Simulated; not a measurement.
# Polarisability and absorbance of two-dimensional TiS2, part 2 of 2

Wanted: the polarisability per area and the absorbance of a TiS2 sheet.

DFT, PBE, plane-wave PAW, default files, scalar-relativistic, independent-particle optical response without local fields.

So far. Step 3 (Ground state and bands): The gap, 0.06 eV, is so small that the occupations stay smeared, and the carriers that the smearing makes get a Drude term. The cell is left with forces up to 0.01 eV/Å after its relaxation.

## Step 4: Spectrum

With the density converged, the vertical transitions are summed over the zone.

This step: DFT, PBE, plane-wave PAW, default files, scalar-relativistic, independent-particle optical response without local fields.

Input file input.yaml:

```yaml
crystal:
  lattice:
    - [3.4126214881, 0.0, 0.0]
    - [-1.7063107441, 2.9554169022, 0.0]
    - [0.0, 0.0, 17.84]
  atoms:
    - { symbol: Ti, position: [0.0, 0.0, 0.5] }
    - { symbol: S, position: [0.3333333333, 0.6666666667, 0.4203677554] }
    - { symbol: S, position: [0.6666666667, 0.3333333333, 0.5796322446] }
kpoints:
  mp_grid: { grid: [12, 12, 1] }
scf:
  occupations: { method: fermi_dirac, width: 0.1 }
hamiltonian:
  xc: pbe
  pseudopotentials: { kind: paw }
output:
  optics:
    e_range: [0, 10]
    de: 0.05
    sigma: 0.1
    drude_damping: 0.03
    nscf_kmesh: { grid: [21, 21, 1] }
    bands: { spectra_wanted_up_to: 10 }
```

Run with:

```bash
$ dft run input.yaml --threads 4 --pin off --max-ram 8192MiB --backend cpu --events-out ev --progress --plain --runs-dir out
```

Numbers of over 12 decimals in the logs are rounded to 6 here.

The program printed:

```text
[...]
Crystal: 3 atoms, lattice volume = 179.929 Å³
Basis set: ecut = 420 eV, 3551 PW (Γ)
Bands: 16, of which v1, the nominal top of the filled ones, is band 12 counted from 1 (11 counted from 0)
Symmetry: 12 space group operations
[...]
k-points: 19 of 144
[...]
SCF iter   1: F=—  HF=-4307.698236 eV  |F-HF|=—  |Δ(HF+E_count)|=         —  Δρ=1.67e-3  dr2=9.99e-3  ethr=1.77e-3  ⟨swp⟩=8.0  Hψ=1915  notcnv=0
[...]
SCF iter   9: F=-4307.698554 eV  HF=-4307.698554 eV  |F-HF|=9.09e-13  |Δ(HF+E_count)|=  2.10e-10  Δρ=1.96e-8  dr2=8.62e-13  ethr=1.00e-12  ⟨swp⟩=3.9  Hψ=928  notcnv=0
SCF 1 converged in 9 iterations: F = -4307.698554 eV  dr2 = 8.62e-13
[...]
WARN: output.optics: on 7 of the rows wanted, those up to 10.000 eV, the energy-loss function is not bounded in the bands left out, and is left empty along some axis. In full: what the bands over the 39 summed would add to eps1, eps2 and the energy-loss function is held between a lower and an upper bound (12 Lanczos steps). eps1, eps2 and their loss function (loss_summed_bands) are given on every row as the summed ba [...]
SCF converged after 9 iterations
Free energy (F): -4307.698554 eV
[...]
Internal energy: -4307.685786 eV  (E = F + TS)
E sigma→0 (E₀):  -4307.692170 eV
Entropy (-TS):   -0.012768 eV (-4.256 meV/atom)
Fermi energy:    -1.543130 eV
[...]
--- Band table (eV; the first three rows and the last of 19) ---
  k-point 0: bands = [... 8 lower, -4.2178, -2.8650, -1.4444, -1.4444, -1.0056, -1.0056, -0.3655, 2.1556]
  k-point 1: bands = [... 8 lower, -4.1891, -2.6599, -2.1381, -1.8376, -0.8367, -0.6280, -0.2081, 1.8621]
  k-point 2: bands = [... 8 lower, -4.1218, -3.2512, -2.4129, -2.3177, -0.8962, -0.2113, 0.0643, 1.4423]
  k-point 18: bands = [... 8 lower, -5.4750, -4.0922, -3.8487, -3.8487, -0.3286, 0.1517, 0.1517, 1.7545]
```

Run time: 8.6 s. Hardware: 4 threads of AMD EPYC 9R45, shared host; peak memory 1.4 GiB.

Read-outs, printed or worked out from the files:

| Item | Value |
| --- | --- |
| strongest absorbance peak | 1.601 eV |
| peak absorbance | 18.32 % |
| bands summed | 39 |
| spectra valid up to | 15.58 eV |
| program's estimate of the k-sum error in Im epsilon | 0.06 % |
| electrons in the f-sum | 16.72 |

The absorbance of the free sheet, E ∥ x or y has structure finer than the step of the table below, so its rows give means over 0.25 eV, whole bins alone (the curve runs from 0.3 to 10 eV). Peaks (eV: height): 1.600: 18.3, 3.850: 16.7, 6.700: 6.04, 7.900: 7.91.

Table of absorbance of the free sheet, E ∥ x or y by photon energy; means over each step:

```csv
photon energy (eV),"absorbance of the free sheet, E ∥ x or y (%)"
0.50,1.05
0.75,2.25
1.00,3.53
1.25,5.09
1.50,13.5
1.75,12.4
2.00,6.07
2.25,4.00
2.50,2.97
2.75,3.40
3.00,6.02
3.25,6.60
3.50,7.41
3.75,12.6
4.00,14.9
4.25,13.6
4.50,12.4
4.75,12.2
5.00,12.1
5.25,9.97
5.50,8.95
5.75,8.22
6.00,5.81
6.25,4.13
6.50,4.64
6.75,4.76
7.00,2.40
7.25,2.05
7.50,2.32
7.75,5.17
8.00,6.97
8.25,4.96
8.50,5.42
8.75,5.51
9.00,9.49
9.25,9.95
9.50,10.1
9.75,11.2
```

The Im polarisability per area, E ∥ x or y has structure finer than the step of the table below, so its rows give means over 0.5 eV, whole bins alone (the curve runs from 0.3 to 10 eV). Peaks (eV: height): 1.60: 22.3, 3.85: 8.25.

Im polarisability per area, E ∥ x or y against photon energy; means over each step:

photon energy (eV), Im polarisability per area, E ∥ x or y (Å) and a bar:
```
      1.0        5.7 ###########
      1.5       14.3 ##############################
      2.0        5.7 ###########
      2.5        2.0 ###
      3.0        3.1 #####
      3.5        3.9 #######
      4.0        6.9 ##############
      4.5        5.1 ##########
      5.0        4.2 ########
      5.5        2.8 #####
      6.0        1.7 ##
      6.5        1.2 #
      7.0        0.6 
      7.5        0.6 
      8.0        1.3 ##
      8.5        1.0 #
      9.0        1.7 ##
      9.5        1.9 ###
```

Re polarisability per area, E ∥ x or y against photon energy:

photon energy (eV), Re polarisability per area, E ∥ x or y (Å) and a bar from the least value:
```
      0.5        6.7 ###################
      1.0        8.8 #######################
      1.5       12.8 ##############################
      2.0       -3.3 
      2.5        0.4 #######
      3.0        2.3 ##########
      3.5        2.6 ###########
      4.0        0.2 ######
      4.5       -1.1 ####
      5.0       -1.4 ###
      5.5       -2.0 ##
      6.0       -2.0 ##
      6.5       -1.0 ####
      7.0       -0.8 #####
      7.5        0.2 #######
      8.0       -0.1 ######
      8.5        0.4 #######
      9.0        0.9 ########
      9.5        0.4 #######
     10.0        0.3 #######
```

## Step 5: What came out

| Property | Result |
| --- | --- |
| gap on the path | 0.0595 eV |
| least direct gap on the path | 0.435 eV |
| strongest absorbance peak | 1.60 eV |
| peak absorbance | 18.3 % |

What this shows: At this level (PBE, independent particles) the TiS2 sheet is metallic or nearly so and absorbs 4.0 % of green light at normal incidence. In the base run the highest peak of the absorbance, the carriers’ rise at the lowest energies apart, is 18.3 % of normally incident light, at 1.60 eV (E ∥ x, up to 10 eV). The carriers' damping of 0.03 eV is typed, not computed; it shapes the response at the lowest energies. The run has no spin polarisation; magnetic order or correlation, untested here, could change the spectrum. In the base run the cell is 17.8 Å high, and the in-plane polarisability is (ε − 1) times that height over 4π; a run in another cell uses its own height. The gap is so small that the smearing puts carriers across it; at a true gap they would be absent, and excitons are missing too. The Fermi-Dirac width of 0.1 eV acts as an electron temperature of 1200 K in the carriers' term.

[Logs are printed without paths, hosts, clocks, repeated set-up lines and the standing remarks that a program may print on its own settings, such as how far it seeks lower states.]

[Hosts, paths, dates, database ids (printed as entryN), source tags and the programs' standing remarks are cut or masked in the printed files.]
